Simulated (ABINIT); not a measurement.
# Rb2Te (Fm-3m): G0W0 with ABINIT, start to end

How does a plane-wave GW calculation on Rb2Te (Fm-3m) run from the first input to the gap?

Method: LDA and many-body steps on it, plane waves, in ABINIT 10.8.3.

Report form: the programs' logs are mostly left out.

### Step 1. The structure

Symmetry: Fm-3m, No. 225, cubic system. The conventional cell has a = 8.562 Å, b = 8.562 Å, c = 8.562 Å, α = 90.00°, β = 90.00°, γ = 90.00°. Nearest to Rb lie 4 Te at 3.71 Å. Nearest to Te lie 8 Rb at 3.71 Å. Farther neighbours and most contacts between anions are not listed.

The cell and positions are those that the Materials Project relaxed with its own functionals (PBE, PBE+U or r2SCAN), kept fixed. Spin-orbit coupling is left out unless a step names it.

### Step 2. Ground state

This step: ABINIT 10.8.3; DFT, LDA, plane waves, norm-conserving pseudopotentials.

The ground-state density comes first.

run.abi reads:

```
acell 3*1.0 Angstrom
rprim 
  0.000000000000 4.281104429000 4.281104429000
  4.281104429000 0.000000000000 4.281104429000
  4.281104429000 4.281104429000 -0.000000000000
ntypat 2
znucl 37 52
natom 3
typat 1 1 2
xred 
  0.250000000000 0.250000000000 0.250000000000
  0.750000000000 0.750000000000 0.750000000000
  0.000000000000 0.000000000000 0.000000000000
pp_dirpath "pseudos"
pseudos "Rb.upf, Te.upf"
ecut 39
ngkpt 4 4 4
nshiftk 1
shiftk 0 0 0
kptopt 1
chksymbreak 0
nband 26
occopt 1
tolvrs 1e-10
nstep 60
prtwf 0
optforces 0
optstress 0
indata_prefix "in"
outdata_prefix "out"
tmpdata_prefix "tmp"
```

Command:

```bash
OMP_NUM_THREADS=1 mpirun -n 8 abinit run.abi > log
```

Elapsed: 40 s, on 8 MPI ranks of Arm Neoverse N1, shared host; peak memory 1.2 GiB.

This step gave:

* total energy: -9123.4432 eV
* gap: 1.648 eV
* k of the valence top: 0.5, 0.5, 0
* k of the conduction bottom: 0, 0, 0
* least direct gap: 1.851 eV

The gap is indirect, with the least direct gap 0.20 eV higher.

### Step 3. Bands along the symmetry lines

Levels along a band path, at the cheap level, show where the edges lie and whether the meshes to come will hold them.

run.abi reads:

```
acell 3*1.0 Angstrom
rprim 
  0.000000000000 4.281104429000 4.281104429000
  4.281104429000 0.000000000000 4.281104429000
  4.281104429000 4.281104429000 -0.000000000000
ntypat 2
znucl 37 52
natom 3
typat 1 1 2
xred 
  0.250000000000 0.250000000000 0.250000000000
  0.750000000000 0.750000000000 0.750000000000
  0.000000000000 0.000000000000 0.000000000000
pp_dirpath "pseudos"
pseudos "Rb.upf, Te.upf"
ecut 39
iscf -2
irdden 1
kptopt 0
nkpt 50
kpt 
  0.00000000 0.00000000 0.00000000
  0.06250000 0.00000000 0.06250000
  0.12500000 0.00000000 0.12500000
  0.18750000 0.00000000 0.18750000
  0.25000000 0.00000000 0.25000000
  0.31250000 0.00000000 0.31250000
  0.37500000 0.00000000 0.37500000
  0.43750000 0.00000000 0.43750000
  0.50000000 0.00000000 0.50000000
  0.51562500 0.03125000 0.51562500
  0.53125000 0.06250000 0.53125000
  0.54687500 0.09375000 0.54687500
  0.56250000 0.12500000 0.56250000
  0.57812500 0.15625000 0.57812500
  0.59375000 0.18750000 0.59375000
  0.60937500 0.21875000 0.60937500
  0.62500000 0.25000000 0.62500000
  0.37500000 0.37500000 0.75000000
  0.32812500 0.32812500 0.65625000
  0.28125000 0.28125000 0.56250000
  0.23437500 0.23437500 0.46875000
  0.18750000 0.18750000 0.37500000
  0.14062500 0.14062500 0.28125000
  0.09375000 0.09375000 0.18750000
  0.04687500 0.04687500 0.09375000
  0.00000000 0.00000000 0.00000000
  0.06250000 0.06250000 0.06250000
  0.12500000 0.12500000 0.12500000
  0.18750000 0.18750000 0.18750000
  0.25000000 0.25000000 0.25000000
  0.31250000 0.31250000 0.31250000
  0.37500000 0.37500000 0.37500000
  0.43750000 0.43750000 0.43750000
  0.50000000 0.50000000 0.50000000
  0.50000000 0.46875000 0.53125000
  0.50000000 0.43750000 0.56250000
  0.50000000 0.40625000 0.59375000
  0.50000000 0.37500000 0.62500000
  0.50000000 0.34375000 0.65625000
  0.50000000 0.31250000 0.68750000
  0.50000000 0.28125000 0.71875000
  0.50000000 0.25000000 0.75000000
  0.50000000 0.21875000 0.71875000
  0.50000000 0.18750000 0.68750000
  0.50000000 0.15625000 0.65625000
  0.50000000 0.12500000 0.62500000
  0.50000000 0.09375000 0.59375000
  0.50000000 0.06250000 0.56250000
  0.50000000 0.03125000 0.53125000
  0.50000000 0.00000000 0.50000000
istwfk *1
nband 28
nbdbuf 2
tolwfr 1e-08
nstep 40
prtwf 0
prtvol 0
indata_prefix "in"
outdata_prefix "out"
tmpdata_prefix "tmp"
```

It took 2 min on 8 MPI ranks; peak memory 1 GiB; 16 min of CPU time.

Numbers from this step:

| Item | Value |
| --- | --- |
| gap | 1.648 eV |
| k of the valence top | 0.5, 0, 0.5 |
| k of the conduction bottom | 0, 0, 0 |
| least direct gap | 1.851 eV |

The gap is 1.648 eV, as in the run before at this level.

Electronic bands along the path, in eV, zero at the top of the highest filled band:

| point | band 18 | band 19 | band 20 | band 21 | band 22 | band 23 | band 24 | band 25 |
| --- | --- | --- | --- | --- | --- | --- | --- | --- |
| Γ | -8.65 | -0.20 | -0.20 | -0.20 | 1.65 | 4.25 | 4.25 | 6.20 |
| halfway | -8.51 | -0.61 | -0.10 | -0.10 | 2.92 | 3.84 | 4.62 | 4.81 |
| X | -8.41 | -0.80 | 0.00 | 0.00 | 2.84 | 3.77 | 5.20 | 5.41 |
| halfway | -8.41 | -0.74 | -0.06 | 0.00 | 2.89 | 3.85 | 5.23 | 5.23 |
| U | -8.41 | -0.60 | -0.22 | -0.02 | 3.03 | 4.02 | 4.97 | 5.28 |
| jump to K | -8.41 | -0.60 | -0.22 | -0.02 | 3.03 | 4.02 | 4.97 | 5.28 |
| halfway | -8.51 | -0.52 | -0.17 | -0.12 | 2.97 | 4.17 | 4.35 | 5.20 |
| Γ | -8.65 | -0.20 | -0.20 | -0.20 | 1.65 | 4.25 | 4.25 | 6.20 |
| halfway | -8.54 | -0.50 | -0.14 | -0.14 | 2.62 | 4.35 | 4.35 | 5.13 |
| L | -8.45 | -0.62 | -0.08 | -0.08 | 3.54 | 3.94 | 4.55 | 4.55 |
| halfway | -8.43 | -0.52 | -0.26 | -0.05 | 3.34 | 4.02 | 4.65 | 4.82 |
| W | -8.41 | -0.42 | -0.42 | -0.01 | 3.01 | 4.38 | 4.38 | 5.26 |
| halfway | -8.41 | -0.69 | -0.13 | -0.01 | 2.92 | 3.94 | 4.96 | 5.42 |
| X | -8.41 | -0.80 | 0.00 | 0.00 | 2.84 | 3.77 | 5.20 | 5.41 |

### Step 4. Empty states on the mesh, 2×2×2 mesh, 182 bands

The sums over transitions need many empty states on a uniform mesh; this step solves for them.

run.abi reads:

```
acell 3*1.0 Angstrom
rprim 
  0.000000000000 4.281104429000 4.281104429000
  4.281104429000 0.000000000000 4.281104429000
  4.281104429000 4.281104429000 -0.000000000000
ntypat 2
znucl 37 52
natom 3
typat 1 1 2
xred 
  0.250000000000 0.250000000000 0.250000000000
  0.750000000000 0.750000000000 0.750000000000
  0.000000000000 0.000000000000 0.000000000000
pp_dirpath "pseudos"
pseudos "Rb.upf, Te.upf"
ecut 39
ngkpt 2 2 2
nshiftk 1
shiftk 0 0 0
kptopt 1
chksymbreak 0
iscf -2
irdden 1
istwfk *1
nband 182
nbdbuf 16
tolwfr 1e-09
nstep 60
prtvol 0
indata_prefix "in"
outdata_prefix "out"
tmpdata_prefix "tmp"
```

Run time: 3 min. Hardware: 8 MPI ranks; peak memory 0.84 GiB; 24 min of CPU time.

This step gave:

```
gap                                                           : 1.648 eV
k of the valence top                                          : 0.5, 0.5, 0
k of the conduction bottom                                    : 0, 0, 0
least direct gap                                              : 1.851 eV
k points computed                                             : 3
lowest point of the top converged band, above the valence top : 50.7098 eV
```

On this mesh the gap is 1.648 eV.

### Step 5. Screening, 2×2×2 mesh, 166 bands, screening to 106.1 eV

The RPA dielectric matrix is built and inverted for each q.

This step: RPA screening on LDA, plane waves, norm-conserving pseudopotentials.

run.abi: that of step 4 with these lines changed.

```diff
@@ -21,10 +21,11 @@
 chksymbreak 0
-iscf -2
-irdden 1
 istwfk *1
-nband 182
-nbdbuf 16
-tolwfr 1e-09
-nstep 60
-prtvol 0
+occopt 1
+irdwfk 1
+optdriver 3
+nband 166
+ecuteps 3.9
+inclvkb 2
+awtr 1
+symchi 1
 indata_prefix "in"
```

Elapsed: 38 s, on 8 MPI ranks; peak memory 2.8 GiB; 5 min of CPU time.

Numbers from this step:

```yaml
eps_infinity_with_local_fields_on_this_mesh_along_the_program_s_q_direction: 4.568
the_same_without_local_fields: 5.720
plasma_frequency: 19.21 eV
plane_waves_in_the_screening_matrix: 387
```

Local fields lower ε∞ by 20 %. On a Γ-centred mesh this coarse the value itself is usually too large, while a short band sum pulls it down.

### Step 6. Self-energy, 2×2×2 mesh, 166 bands, screening to 106.1 eV

The self-energy is evaluated for the states that the input lists, and the levels follow from it, in one-shot runs by the linearised quasiparticle equation.

This step: G0W0 on LDA, plane waves, norm-conserving pseudopotentials.

run.abi: that of step 5 with these lines changed.

```diff
@@ -24,8 +24,17 @@
 irdwfk 1
-optdriver 3
+optdriver 4
 nband 166
+gwcalctyp 0
+ecutsigx 39
+symsigma 1
+nkptgw 2
+kptgw 
+  0.5000000000 0.5000000000 0.0000000000
+  0.0000000000 0.0000000000 0.0000000000
+bdgw 
+  20 23
+  19 24
 ecuteps 3.9
-inclvkb 2
-awtr 1
-symchi 1
+irdscr 1
+ppmodel 1
 indata_prefix "in"
```

It took 21 s on 8 MPI ranks; peak memory 2.5 GiB.

Numbers from this step:

* G0W0 gap on the points computed: 2.914 eV
* starting gap on the mesh: 1.648 eV
* k of the valence top: 0.5, 0.5, 0
* k of the conduction bottom: 0, 0, 0
* Z at the valence top: 0.79
* Z at the conduction bottom: 0.832
* least direct G0W0 gap on the computed points: 3.117 eV

The gap on the mesh goes from 1.65 eV to 2.91 eV, a correction of +1.27 eV.

Limits: finite bands, cutoff and mesh; no spin-orbit coupling; coarse k mesh. v1 is the top filled band, c1 the lowest empty one. The levels before and after the correction (eV, zero at the valence-band top of each column):

|  | conduction bottom | valence top |
| --- | --- | --- |
| Kohn-Sham | 1.65 | 0.00 |
| G0W0 | 2.91 | 0.00 |

|  | level | energy (eV) |
| --- | --- | --- |
| Kohn-Sham | (0.5 0.5 0) v2-v1 | 0.000 |
| Kohn-Sham | (0.5 0.5 0) c1 | 2.845 |
| Kohn-Sham | (0.5 0.5 0) c2 | 3.770 |
| Kohn-Sham | Γ v3-v1 | -0.204 |
| Kohn-Sham | Γ c1 | 1.648 |
| Kohn-Sham | Γ c2-c3 | 4.253 |
| G0W0 | (0.5 0.5 0) v2-v1 | 0.000 |
| G0W0 | (0.5 0.5 0) c1 | 3.921 |
| G0W0 | (0.5 0.5 0) c2 | 5.315 |
| G0W0 | Γ v3-v1 | -0.203 |
| G0W0 | Γ c1 | 2.914 |
| G0W0 | Γ c2-c3 | 5.879 |

### Step 7. Where the time went

Times are wall times on 8 MPI ranks of Arm Neoverse N1, shared host. The host was busy with other work, so they are no guide to cost.

| step | time | share | memory (GiB) |
| --- | --- | --- | --- |
| ground state | 40 s | 10 % | 1.2 |
| bands along the symmetry lines | 2 min | 30 % | 1.0 |
| empty states on the mesh | 3 min | 45 % | 0.84 |
| screening | 38 s | 10 % | 2.8 |
| self-energy | 21 s | 5 % | 2.5 |

### Step 8. What came out

```yaml
lda_gap: 1.65 eV, indirect
g0w0_gap_on_the_mesh: 2.91 eV
gw_settings: 2×2×2 mesh, 166 bands, screening to 106.1 eV, Godby-Needs plasmon pole
known_limits: not at the basis limit; no spin-orbit coupling; coarse k mesh
```

What this shows: G0W0 moves the gap on the mesh from 1.65 eV to 2.91 eV (+1.27 eV), with Z of 0.79 and 0.83 at the edges. Local fields lower the RPA ε∞ on this mesh from 5.72 to 4.57; a Γ-centred mesh this coarse tends to raise both, most where the direct gap is narrow, while a short band sum lowers them. Only 2 of the mesh's irreducible points were corrected, so a valley elsewhere could overtake. Bands and cutoff are finite, so the gap is not at the basis limit. The miss can reach some tenths of an eV and take either sign; the mesh is an error of its own. In the G0W0 run levels were corrected at 2 k points alone, so a gap called «on the mesh» is the least over those, and an edge elsewhere would be missed. The 2×2×2 mesh is coarse for this cell, which bears on the long-range parts of exchange and screening. The many-body steps are scalar-relativistic: spin-orbit coupling is not in them.

[Paths, hosts, dates, memory and timing lines, banners, echoed tables and standing remarks are left out of the program output.]

[Logs are printed without paths, hosts, clocks, repeated set-up lines and the standing remarks that a program may print on its own settings, such as how far it seeks lower states.]

[Runs of the session that timed out or met a known fault of the program may be left out.]

[Hosts, paths, dates, database ids (printed as entryN), source tags and the programs' standing remarks are cut or masked in the printed files.]

[G0W0 gaps are taken among the corrected bands and points alone; a level outside them can change the order at an edge.]

[Where the unnamed code stands beside ABINIT at settings called matched, ABINIT's density can come from a denser mesh and the files from another edition; pairs whose starting gaps differed by over 0.03 eV were left out, so agreement reads better than it is.]
